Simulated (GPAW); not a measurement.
# Quasiparticle gap of HgS (Cinnabar) in GPAW

Aim: the G0W0 gap of HgS (Cinnabar) on PBE, step by step.

Program: GPAW 26.7.0. Level of theory: PBE and many-body steps on it, plane waves. Results are calculated unless marked as measured.

## Step 1: Set-up

Symmetry: P3_221, No. 154, trigonal system. The conventional cell has a = 4.145 Å, b = 4.145 Å, c = 9.496 Å, α = 90.00°, β = 90.00°, γ = 120.00°. Nearest to Hg lie 2 S at 2.37 Å. Nearest to S lie 2 Hg at 2.37 Å. Farther neighbours and most contacts between anions are not listed.

The cell and positions come from the Crystallography Open Database and are kept as given unless a step says otherwise. Spin-orbit coupling is left out unless a step names it.

## Step 2: Ground state

This step: GPAW 26.7.0; DFT, PBE, plane waves, PAW.

The ground-state density comes first.

Contents of run.py:

```python
import json
import numpy as np
from gpaw.mpi import world
from ase import Atoms
from gpaw import GPAW, PW, FermiDirac

atoms = Atoms(['Hg', 'Hg', 'Hg', 'S', 'S', 'S'],
    cell=[[4.1450000000, 0.0000000000, 0.0000000000],
      [-2.0725000000, 3.5896752987, 0.0000000000],
      [0.0000000000, 0.0000000000, 9.4960000000]],
    scaled_positions=[[0.7198000000, 0.0000000000, 0.6666666667],
      [0.0000000000, 0.7198000000, 0.3333333333],
      [0.2802000000, 0.2802000000, 0.0000000000],
      [0.4889000000, 0.0000000000, 0.1666666667],
      [0.0000000000, 0.4889000000, 0.8333333333],
      [0.5111000000, 0.5111000000, 0.5000000000]],
    pbc=(True, True, True))
calc = GPAW(mode=PW(450),
    xc='PBE',
    kpts={'size': (6, 6, 4), 'gamma': True},
    occupations=FermiDirac(0.001),
    nbands=-9,
    convergence={'density': 1e-6, 'bands': -3},
    maxiter=100,
    txt='gs.txt')
atoms.calc = calc
res = {'energy': atoms.get_potential_energy()}
kpts = calc.get_ibz_k_points()
res['kpts'] = kpts
res['eigenvalues'] = [calc.get_eigenvalues(kpt=k) for k in range(len(kpts))]
res['n_electrons'] = calc.get_number_of_electrons()
calc.write('gs.gpw')

if world.rank == 0:
    with open('result.json', 'w') as f:
        json.dump(res, f, default=lambda x: x.tolist())
```

Run with:

```console
$ mpirun -n 4 gpaw python run.py
```

Numbers of over 12 decimals in the logs are rounded to 6 here.

Log:

```text
__  _  _
 | _ |_)|_||  |
 |__||  | ||/\| - 26.7.0

Input parameters:
  mode=PW(ecut=450.000000),
  convergence={'density': 1e-06, 'bands': -3},
  kpts=MonkhorstPack(size=(6, 6, 4), gamma=True),
  maxiter=100,
  nbands=-9,
  occupations=Occupations(name='fermi-dirac', width=0.001, fixmagmom=False),
  xc=XC(name='PBE')
  [... matrices ...]
Diagonalizing LCAO Hamiltonian
Converting LCAO to pw mode

         S

                  Hg
               S

         Hg

                S

             Hg

Atoms  # Å, Bohr magnetons
|   | symbol |         x |        y |        z |    initial magnetic moments |
| 0 |     Hg |  2.983571 | 0.000000 | 6.330667 | ( 0.0000,  0.0000,  0.0000) |
| 1 |     Hg | -1.491785 | 2.583848 | 3.165333 | ( 0.0000,  0.0000,  0.0000) |
| 2 |     Hg |  0.580714 | 1.005827 | 0.000000 | ( 0.0000,  0.0000,  0.0000) |
| 3 |      S |  2.026490 | 0.000000 | 1.582667 | ( 0.0000,  0.0000,  0.0000) |
| 4 |      S | -1.013245 | 1.754992 | 7.913333 | ( 0.0000,  0.0000,  0.0000) |
| 5 |      S |  1.059255 | 1.834683 | 4.748000 | ( 0.0000,  0.0000,  0.0000) |

Unit cell  # Å
| periodic |         x |        y |        z |  lengths |     angles |
|      yes |  4.145000 | 0.000000 | 0.000000 | 4.145000 |  90.000000 |
|      yes | -2.072500 | 3.589675 | 0.000000 | 4.145000 |  90.000000 |
|      yes |  0.000000 | 0.000000 | 9.496000 | 9.496000 | 120.000000 |

Number of symmetries: 2
Symmetry operations  # r_c * U_cc + t_c -> r_c
|   | kind |            matrix            |
| 0 |  E   |  1, 0, 0,  0, 1, 0,  0, 0, 1 |
| 1 |  C2  |  0, 1, 0,  1, 0, 0,  0, 0,-1 |

BZ-sampling:
  Number of BZ points: 144
  Number of IBZ points: 47

  Monkhorst-Pack size: [6, 6, 4]
  Monkhorst-Pack shift: [0.083333, 0.083333, 0.125]

K-points  # in reciprocal-cell coordinates
|     |                                coordinates |     weight |
|   0 | (  0.00000000,   0.00000000,   0.00000000) | 0.00694444 |
|   1 | (  0.00000000,   0.00000000,   0.25000000) | 0.01388889 |
|   2 | (  0.00000000,   0.00000000,   0.50000000) | 0.00694444 |
|   3 | (  0.16666667,  -0.16666667,  -0.25000000) | 0.01388889 |
|   4 | (  0.16666667,  -0.16666667,   0.00000000) | 0.01388889 |
|   5 | (  0.16666667,  -0.16666667,   0.25000000) | 0.01388889 |
|   6 | (  0.16666667,  -0.16666667,   0.50000000) | 0.01388889 |
|   7 | (  0.16666667,   0.00000000,  -0.25000000) | 0.02777778 |
|   8 | (  0.16666667,   0.00000000,   0.00000000) | 0.02777778 |
|   9 | (  0.16666667,   0.00000000,   0.25000000) | 0.02777778 |
| ... |                                            |            |
|  46 | (  0.50000000,   0.50000000,   0.50000000) | 0.00694444 |

Plane wave coefficients: 3087
Cutoff: 450.000000 eV

Spin-components: 1 (collinear spins)
Bands:           45
Projectors:      33
Spin-degeneracy: 2
Datatype:        complex128

  Storage: CPU
  Wave functions: 103_245_840 bytes (25_811_460 per core)
  Projectors: 59_653_152 bytes (14_913_288 per core)
  [... matrices ...]
Parallelization:
  kpt:    4
  domain: 1
  band:   1

Density:
  Valence electrons: 72.0
  Components: 1
  Grid points: [21 21 48]
  Charge: 0.0  # |e|

Potential:
  Grid points: [21 21 48]

species:
  Hg:
    name:    Mercury
    Z:       80.0
    valence: 18
    core:    62
    charge:  0.0  # [|e|]
    compensation charges:
      type: gauss
      rc: 0.41  # [Å]
      lmax: 2
    cutoffs:
      filter: 2.17  # [Å]
      core: 2.06  # [Å]
    projectors
    | kind |    occ | energy [eV] | rcut [Å] |
    |   6s |  2.000 |      -6.783 |    1.307 |
    |   5p |  6.000 |     -66.572 |    1.291 |
    |   6p |  0.000 |      -1.056 |    1.291 |
    |   5d | 10.000 |      -9.891 |    1.302 |
    |    s |        |      20.429 |    1.307 |
    |    d |        |      17.320 |    1.302 |

    Using partial waves for Hg as LCAO basis

  S:
    name:    Sulfur
    Z:       16.0
    valence: 6
    core:    10
    charge:  0.0  # [|e|]
    compensation charges:
      type: gauss
      rc: 0.24  # [Å]
      lmax: 2
    cutoffs:
      filter: 1.77  # [Å]
      core: 1.66  # [Å]
    projectors
    | kind |    occ | energy [eV] | rcut [Å] |
    |   3s |  2.000 |     -17.254 |    0.974 |
    |   3p |  4.000 |      -7.008 |    0.979 |
    |    s |        |       9.957 |    0.974 |
    |    p |        |      20.203 |    0.979 |
    |    d |        |       0.000 |    0.900 |

    Using partial waves for S as LCAO basis

Reference energy: -1632040.195875  # eV

eigensolver:
  PPCG
  Converge bands: -3
  niter=2

density mixing:
  MSR1-Mixer
  Pratt-step length: 0.05
  Maximum mixing coefficient: 0.75
  Old densities: 10
  SVD Regularization: 0.005
  Good broyden scale: 1.0
  Trust region scale: 1.0
  Backstep threshold: 4.0
  History deletion threshold: 6.0
  Fourier metric: weight=20.0, sigma=0.015

occupation numbers:
  Fermi-Dirac:
    width: 0.0010  # eV

poisson solver:
  ecut: 3600.000000  # eV

xc functional:
  name: PBE with 2 nearest neighbor stencil

Initialization done in: 2.727 s

convergence criteria:
- Maximum integral of absolute [dens]ity change: 1e-06 electrons / valence electron
- Maximum [total energy] change in last 3 cyles: 0.0005 eV / valence electron
- Maximum integral of absolute [eigenst]ate change: 4e-08 eV^2 / valence electron
maximum number of iterations: 100

SCF iterations
|iter     |     time |      energy | eigst |  dens |
|iter:   1|  |  -17.128210 | +0.45 |       |
|iter:   2|  |  -16.821076 | -0.63 | -1.27 |
|iter:   3|  |  -15.735833 | -0.93 | -1.32 |
|iter:   4|  |  -15.753724 | -1.90 | -1.75 |
|iter:   5|  |  -15.775038 | -2.38 | -2.14 |
|iter:   6|  |  -15.778259c| -3.12 | -2.89 |
|iter:   7|  |  -15.778425c| -3.56 | -3.36 |
|iter:   8|  |  -15.778477c| -4.18 | -3.51 |
|iter:   9|  |  -15.778490c| -5.00 | -4.17 |
|iter:  10|  |  -15.778491c| -5.71 | -4.68 |
|iter:  11|  |  -15.778491c| -6.49 | -5.07 |
|iter:  12|  |  -15.778491c| -7.23 | -5.52 |
|iter:  13|  |  -15.778491c| -7.52c| -5.95 |
|iter:  14|  |  -15.778491c| -7.83c| -6.46c|

Converged in 14 steps
SCF loop duration: 28.429 s (2.031 s/step)
Energy contributions relative to reference atoms: (reference = -1632040.195875)
  [... matrices ...]
Energy contributions:
  Kinetic:          86.773155
  Coulomb:         -71.720275
  Zero:             -6.335473
  External:          0.000000
  Xc:              -24.495899
  Entropy:          -0.000000
  Spinorbit:         0.000000
  ----------------------------
  Free energy:     -15.778491
  Extrapolated:    -15.778491

dipole moment: (-13.823009, -23.942153, -32.846348)  # |e|*Ang

Fermi level: 5.239
Eigenvalues  # (at kpt = [0.000, 0.000, 0.000])
| band index |      eig [eV] | occ [0-2] |
|          0 |       -58.169 |     2.000 |
|        ... |               |           |
|         28 |         0.641 |     2.000 |
|         29 |         2.904 |     2.000 |
|         30 |         3.342 |     2.000 |
|         31 |         3.342 |     2.000 |
|         32 |         3.440 |     2.000 |
|         33 |         4.411 |     2.000 |
|         34 |         4.734 |     2.000 |
|         35 |         4.734 |     2.000 |
|         36 |         6.205 |     0.000 |
[...]
|         40 |         9.748 |     0.000 |
|         41 |        10.420 |     0.000 |
|         42 |        11.389 |     0.000 |
|         43 |        11.389 |     0.000 |
|         44 |        12.358 |     0.000 |

Gap: 1.436 eV
Transition (v -> c):
  (s=0, k=1, n=35, [0.00, 0.00, 0.25]) -> (s=0, k=0, n=36, [0.00, 0.00, 0.00])
Direct/indirect transitions are different
Direct gap: 1.470 eV
Transition at: (s=0, k=0, n=35, [0.00, 0.00, 0.00])
# Writing to gs.gpw (mode='')
  [... matrices ...]
```

Wall time 33 s (4 MPI ranks of Intel Xeon Platinum 8488C (Sapphire Rapids), shared host); peak memory 0.9 GiB.

This step gave:

```
total energy               : -15.78 eV
gap                        : 1.436 eV
k of the valence top       : 0, 0, 0.25
k of the conduction bottom : 0, 0, 0
least direct gap           : 1.470 eV
```

The gap is indirect, with the least direct gap 0.03 eV higher.

## Step 3: Bands along the symmetry lines

Levels along a band path, at the cheap level, show where the edges lie and whether the meshes to come will hold them.

Contents of run.py:

```python
import json
import numpy as np
from gpaw.mpi import world
from gpaw import GPAW

path = [[0.000000, 0.000000, 0.000000],
    [0.062500, 0.000000, 0.000000],
    [0.125000, 0.000000, 0.000000],
    [0.187500, 0.000000, 0.000000],
    [0.250000, 0.000000, 0.000000],
    [0.312500, 0.000000, 0.000000],
    [0.375000, 0.000000, 0.000000],
    [0.437500, 0.000000, 0.000000],
    [0.500000, 0.000000, 0.000000],
    [0.479167, 0.041667, 0.000000],
    [0.458333, 0.083333, 0.000000],
    [0.437500, 0.125000, 0.000000],
    [0.416667, 0.166667, 0.000000],
    [0.395833, 0.208333, 0.000000],
    [0.375000, 0.250000, 0.000000],
    [0.354167, 0.291667, 0.000000],
    [0.333333, 0.333333, 0.000000],
    [0.291667, 0.291667, 0.000000],
    [0.250000, 0.250000, 0.000000],
    [0.208333, 0.208333, 0.000000],
    [0.166667, 0.166667, 0.000000],
    [0.125000, 0.125000, 0.000000],
    [0.083333, 0.083333, 0.000000],
    [0.041667, 0.041667, 0.000000],
    [0.000000, 0.000000, 0.000000],
    [0.000000, 0.000000, 0.062500],
    [0.000000, 0.000000, 0.125000],
    [0.000000, 0.000000, 0.187500],
    [0.000000, 0.000000, 0.250000],
    [0.000000, 0.000000, 0.312500],
    [0.000000, 0.000000, 0.375000],
    [0.000000, 0.000000, 0.437500],
    [0.000000, 0.000000, 0.500000],
    [0.062500, 0.000000, 0.500000],
    [0.125000, 0.000000, 0.500000],
    [0.187500, 0.000000, 0.500000],
    [0.250000, 0.000000, 0.500000],
    [0.312500, 0.000000, 0.500000],
    [0.375000, 0.000000, 0.500000],
    [0.437500, 0.000000, 0.500000],
    [0.500000, 0.000000, 0.500000],
    [0.479167, 0.041667, 0.500000],
    [0.458333, 0.083333, 0.500000],
    [0.437500, 0.125000, 0.500000],
    [0.416667, 0.166667, 0.500000],
    [0.395833, 0.208333, 0.500000],
    [0.375000, 0.250000, 0.500000],
    [0.354167, 0.291667, 0.500000],
    [0.333333, 0.333333, 0.500000],
    [0.291667, 0.291667, 0.500000],
    [0.250000, 0.250000, 0.500000],
    [0.208333, 0.208333, 0.500000],
    [0.166667, 0.166667, 0.500000],
    [0.125000, 0.125000, 0.500000],
    [0.083333, 0.083333, 0.500000],
    [0.041667, 0.041667, 0.500000],
    [0.000000, 0.000000, 0.500000],
    [0.500000, 0.000000, 0.500000],
    [0.500000, 0.000000, 0.437500],
    [0.500000, 0.000000, 0.375000],
    [0.500000, 0.000000, 0.312500],
    [0.500000, 0.000000, 0.250000],
    [0.500000, 0.000000, 0.187500],
    [0.500000, 0.000000, 0.125000],
    [0.500000, 0.000000, 0.062500],
    [0.500000, 0.000000, 0.000000],
    [0.333333, 0.333333, 0.500000],
    [0.333333, 0.333333, 0.437500],
    [0.333333, 0.333333, 0.375000],
    [0.333333, 0.333333, 0.312500],
    [0.333333, 0.333333, 0.250000],
    [0.333333, 0.333333, 0.187500],
    [0.333333, 0.333333, 0.125000],
    [0.333333, 0.333333, 0.062500],
    [0.333333, 0.333333, 0.000000]]
calc = GPAW('gs.gpw').fixed_density(kpts=path,
    symmetry='off',
    nbands=46,
    convergence={'bands': 42},
    txt='bands.txt')
res = {}
kpts = calc.get_ibz_k_points()
res['kpts'] = kpts
res['eigenvalues'] = [calc.get_eigenvalues(kpt=k) for k in range(len(kpts))]
res['n_electrons'] = calc.get_number_of_electrons()

if world.rank == 0:
    with open('result.json', 'w') as f:
        json.dump(res, f, default=lambda x: x.tolist())
```

Run with:

```console
$ mpirun -n 4 gpaw python run.py
```

Log:

```text
Diagonalizing LCAO Hamiltonian
Converting LCAO to pw mode
convergence criteria:
- Maximum integral of absolute [eigenst]ate change: 4e-08 eV^2 / valence electron
maximum number of iterations: 100

SCF iterations
|iter     |     time |      energy | eigst |  dens |
|iter:   1|  |             | +0.46 |       |
|iter:   2|  |             | -0.66 |       |
|iter:   3|  |             | -1.79 |       |
[...]
|iter:  12|  |             | -6.26 |       |
|iter:  13|  |             | -6.65 |       |
|iter:  14|  |             | -7.49c|       |
SCF steps: 14
  __  _  _
 | _ |_)|_||  |
 |__||  | ||/\| - 26.7.0

Input parameters:
  mode=PW(ecut=450.000000),
  convergence={'bands': 42},
  gpts=array([21, 21, 48]),
  kpts=KPoints(kpts=array([[0.      , 0.      , 0.      ],
         [0.0625  , 0.      , 0.      ],
         [0.125   , 0.      , 0.      ],
         [0.1875  , 0.      , 0.      ],
[...]
[0.479167, 0.041667, 0.      ],
         [0.458333, 0.083333, 0.      ],
[...]
[0.416667, 0.166667, 0.      ],
[...]
[0.5     , 0.      , 0.0625  ],
         [0.5     , 0.      , 0.      ],
[...]
[0.333333, 0.333333, 0.125   ],
         [0.333333, 0.333333, 0.0625  ],
         [0.333333, 0.333333, 0.      ]])),
  maxiter=100,
  nbands=46,
  occupations=Occupations(name='fermi-dirac', width=0.001, fixmagmom=False),
  parallel={},
  symmetry=Symmetry(point_group=False, time_reversal=False),
  xc=XC(name='PBE')
  [... matrices ...]
timing:  # [seconds]
  Total: 0.032  # ━━━━━━━━━━━━━━━━━━━━━━━━━━━━━━━━━━━━━━━━━━━━━━━━━━━━━━━━━━━
```

Run time: 46 s. Hardware: 4 MPI ranks; peak memory 1.1 GiB.

Numbers from this step:

| Quantity | Value |
| --- | --- |
| gap | 1.436 eV |
| k of the valence top | 0, 0, 0.3125 |
| k of the conduction bottom | 0, 0, 0 |
| least direct gap | 1.470 eV |

The gap is 1.436 eV, as in the run before at this level.

Electronic bands along the path, in eV, zero at the top of the highest filled band:

```
    point  band 33  band 34  band 35  band 36  band 37  band 38  band 39  band 40
        Γ    -1.33    -0.36    -0.03    -0.03     1.44     3.37     3.37     4.98
  halfway    -1.54    -1.12    -0.55    -0.25     2.44     3.19     3.87     3.94
        M    -2.03    -1.11    -0.75    -0.66     1.81     3.07     3.09     3.41
  halfway    -1.81    -1.24    -0.95    -0.93     2.10     2.91     3.59     4.30
        K    -2.63    -1.35    -0.82    -0.82     2.52     2.84     2.84     5.60
  halfway    -1.54    -1.20    -1.07    -0.25     2.87     3.04     3.67     4.52
        Γ    -1.33    -0.36    -0.03    -0.03     1.44     3.37     3.37     4.98
  halfway    -1.24    -0.20    -0.08     0.00     1.71     3.08     3.15     4.90
        A    -1.30    -0.10    -0.04    -0.04     2.38     2.38     3.00     4.92
  halfway    -1.52    -0.91    -0.69    -0.29     2.57     3.00     3.62     4.15
        L    -1.79    -1.74    -0.73    -0.69     2.09     2.75     3.15     4.11
  halfway    -2.17    -1.91    -1.11    -0.50     2.53     2.79     3.76     4.02
        H    -2.05    -1.98    -1.98    -0.57     2.79     3.47     3.47     4.94
  halfway    -1.50    -1.00    -0.81    -0.51     2.72     2.93     3.72     4.65
        A    -1.30    -0.10    -0.04    -0.04     2.38     2.38     3.00     4.92
jump to L    -1.79    -1.74    -0.73    -0.69     2.09     2.75     3.15     4.11
  halfway    -1.88    -1.47    -0.84    -0.60     2.17     2.45     3.35     3.76
        M    -2.03    -1.11    -0.75    -0.66     1.81     3.07     3.09     3.41
jump to H    -2.05    -1.98    -1.98    -0.57     2.79     3.47     3.47     4.94
  halfway    -2.27    -1.61    -1.46    -0.54     2.69     2.88     3.34     5.20
        K    -2.63    -1.35    -0.82    -0.82     2.52     2.84     2.84     5.60
```

## Step 4: Empty states on the mesh, 3×3×2 mesh, 123 bands

The sums over transitions need many empty states on a uniform mesh; this step solves for them.

Contents of run.py:

```python
import json
import numpy as np
from gpaw.mpi import world
from gpaw import GPAW

calc = GPAW('gs.gpw').fixed_density(kpts={'size': (3, 3, 2), 'gamma': True},
    nbands=143,
    convergence={'bands': 123},
    txt='nscf.txt')
calc.write('full.gpw', mode='all')
res = {}
kpts = calc.get_ibz_k_points()
res['kpts'] = kpts
res['eigenvalues'] = [calc.get_eigenvalues(kpt=k) for k in range(len(kpts))]
res['n_electrons'] = calc.get_number_of_electrons()

if world.rank == 0:
    with open('result.json', 'w') as f:
        json.dump(res, f, default=lambda x: x.tolist())
```

Run with:

```console
$ mpirun -n 4 gpaw python run.py
```

Log:

```text
Diagonalizing LCAO Hamiltonian
Converting LCAO to pw mode
convergence criteria:
- Maximum integral of absolute [eigenst]ate change: 4e-08 eV^2 / valence electron
maximum number of iterations: 100

SCF iterations
|iter     |     time |      energy | eigst |  dens |
|iter:   1|  |             | +3.53 |       |
|iter:   2|  |             | +2.26 |       |
|iter:   3|  |             | +1.15 |       |
[...]
|iter:  12|  |             | -6.75 |       |
|iter:  13|  |             | -7.33 |       |
|iter:  14|  |             | -7.78c|       |
SCF steps: 14
  __  _  _
 | _ |_)|_||  |
 |__||  | ||/\| - 26.7.0

Input parameters:
  mode=PW(ecut=450.000000),
  convergence={'bands': 123},
  gpts=array([21, 21, 48]),
  kpts=MonkhorstPack(size=(3, 3, 2), gamma=True),
  maxiter=100,
  nbands=143,
  occupations=Occupations(name='fermi-dirac', width=0.001, fixmagmom=False),
  parallel={},
  xc=XC(name='PBE')
# Writing to full.gpw (mode='all')
  [... matrices ...]

timing:  # [seconds]
  Total: 0.060  # ━━━━━━━━━━━━━━━━━━━━━━━━━━━━━━━━━━━━━━━━━━━━━━━━━━━━━━━━━━━
```

It took 23 s on 4 MPI ranks; peak memory 0.96 GiB.

Numbers from this step:

* gap: 1.470 eV
* k of the valence top: 0, 0, 0
* k of the conduction bottom: 0, 0, 0
* least direct gap: 1.470 eV
* k points computed: 8
* lowest point of the top converged band, above the valence top: 36.53 eV

On this mesh the gap is 1.470 eV. The earlier step found 1.436 eV, so this mesh misses an edge.

(Part 1 of 2 ends here.)

[Paths, hosts, dates, memory and timing lines, banners, echoed tables and standing remarks are left out of the program output.]

[Logs are printed without paths, hosts, clocks, repeated set-up lines and the standing remarks that a program may print on its own settings, such as how far it seeks lower states.]

[Runs of the session that timed out or met a known fault of the program may be left out.]

[Hosts, paths, dates, database ids (printed as entryN), source tags and the programs' standing remarks are cut or masked in the printed files.]
